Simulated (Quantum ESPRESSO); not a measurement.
## SiC (Moissanite): converging a phonon run

It takes space group P6_3mc (No. 186, hexagonal). The conventional cell has a = 3.054 Å, b = 3.054 Å, c = 5.012 Å, α = 90.00°, β = 90.00°, γ = 120.00°. Nearest to Si lie 4 C at 1.87 to 1.88 Å. C has 4 Si at 1.87 to 1.88 Å nearest. Farther neighbours are not listed.

* method: DFT LDA, scalar-relativistic, plane waves, PseudoDojo norm-conserving pseudopotentials
* program: Quantum ESPRESSO 7.5
* settings of one run: cutoff 82 Ry, 9×9×6 k-mesh, fixed occupations, response threshold 1.00e-18, field response on, q point (0, 0, 0)
* notes: These are harmonic frequencies at zero temperature: anharmonic shifts and linewidths and thermal expansion are left out.
* space group after relaxation: P6_3mc
* volume per atom: 10.1 Å³
* gap on the k-mesh: 2.14 eV
* highest optical zone-centre mode (no LO-TO term): 843.2 cm⁻¹
* lowest optical zone-centre mode: 259.0 cm⁻¹
* highest mode moved by the LO-TO term: 972.4 cm⁻¹
* mean high-frequency dielectric constant: 6.99
* largest Born charge in size (third of the trace): 2.76 e
* mean static dielectric constant: 10.5
* imaginary optical modes at the zone centre (no q mesh in this session): none
* shift between the two tightest values of ecutwfc: 0.040 cm⁻¹
* shift between the two tightest values of k divisions: 0.050 cm⁻¹
* shift between the two tightest values of ecutrho/ecutwfc: 0 cm⁻¹
* shift between the two tightest values of conv_thr: 0.0100 cm⁻¹
* shift between the two tightest values of tr2_ph: 0 cm⁻¹
* cheapest settings within 5 cm⁻¹ each: 53 Ry, 4×4×3 k-points, tr2_ph 1e-12

The cheapest settings that hold 1 cm⁻¹ one at a time miss the base run by 0.9 cm⁻¹ when run together (acoustic modes at Γ apart), at 30 % of its CPU time. The cheapest settings that hold 5 cm⁻¹ one at a time miss the base run by 5.5 cm⁻¹ when run together (acoustic modes at Γ apart), at 6 % of its CPU time.

Wall times in the study that this comes from, which may hold more runs than are used here (LDA, SiC, 4 atoms), on shared hosts:

| program | run | k-mesh | cutoff | hardware | runs | wall time |
| --- | --- | --- | --- | --- | --- | --- |
| Quantum ESPRESSO's pw.x | SCF | 2×2×1 to 13×13×9 | 29 Ry to 102 Ry | 4 MPI ranks of Arm Neoverse V2 | 25 | 1.3 to 24 s each |
| Quantum ESPRESSO's pw.x | cell relaxation | 9×9×6 | 98 Ry | 4 MPI ranks of Arm Neoverse V2 | 1 | 48 s |
| Quantum ESPRESSO's ph.x | phonons by linear response | 4×4×3 to 13×13×9 | 53 Ry to 102 Ry | 4 MPI ranks of Arm Neoverse V2 | 19 | 11 s to 7 min each |
| Quantum ESPRESSO's dynmat.x | zone-centre modes, IR and Raman | 9×9×6 | 82 Ry | 1 thread of Arm Neoverse V2 | 4 | 0.45 s each |
| Quantum ESPRESSO's ph.x | phonons by linear response (altered settings) | 2×2×1 to 9×9×6 | 29 Ry to 82 Ry | 4 MPI ranks of Arm Neoverse V2 | 14 | 12 s to 3.2 min each |

Each time is that of one step. Some steps read the files of earlier runs, which need not all be listed here.

[Hosts, paths, dates, database ids (printed as entryN), source tags and the programs' standing remarks are cut or masked in the printed files.]
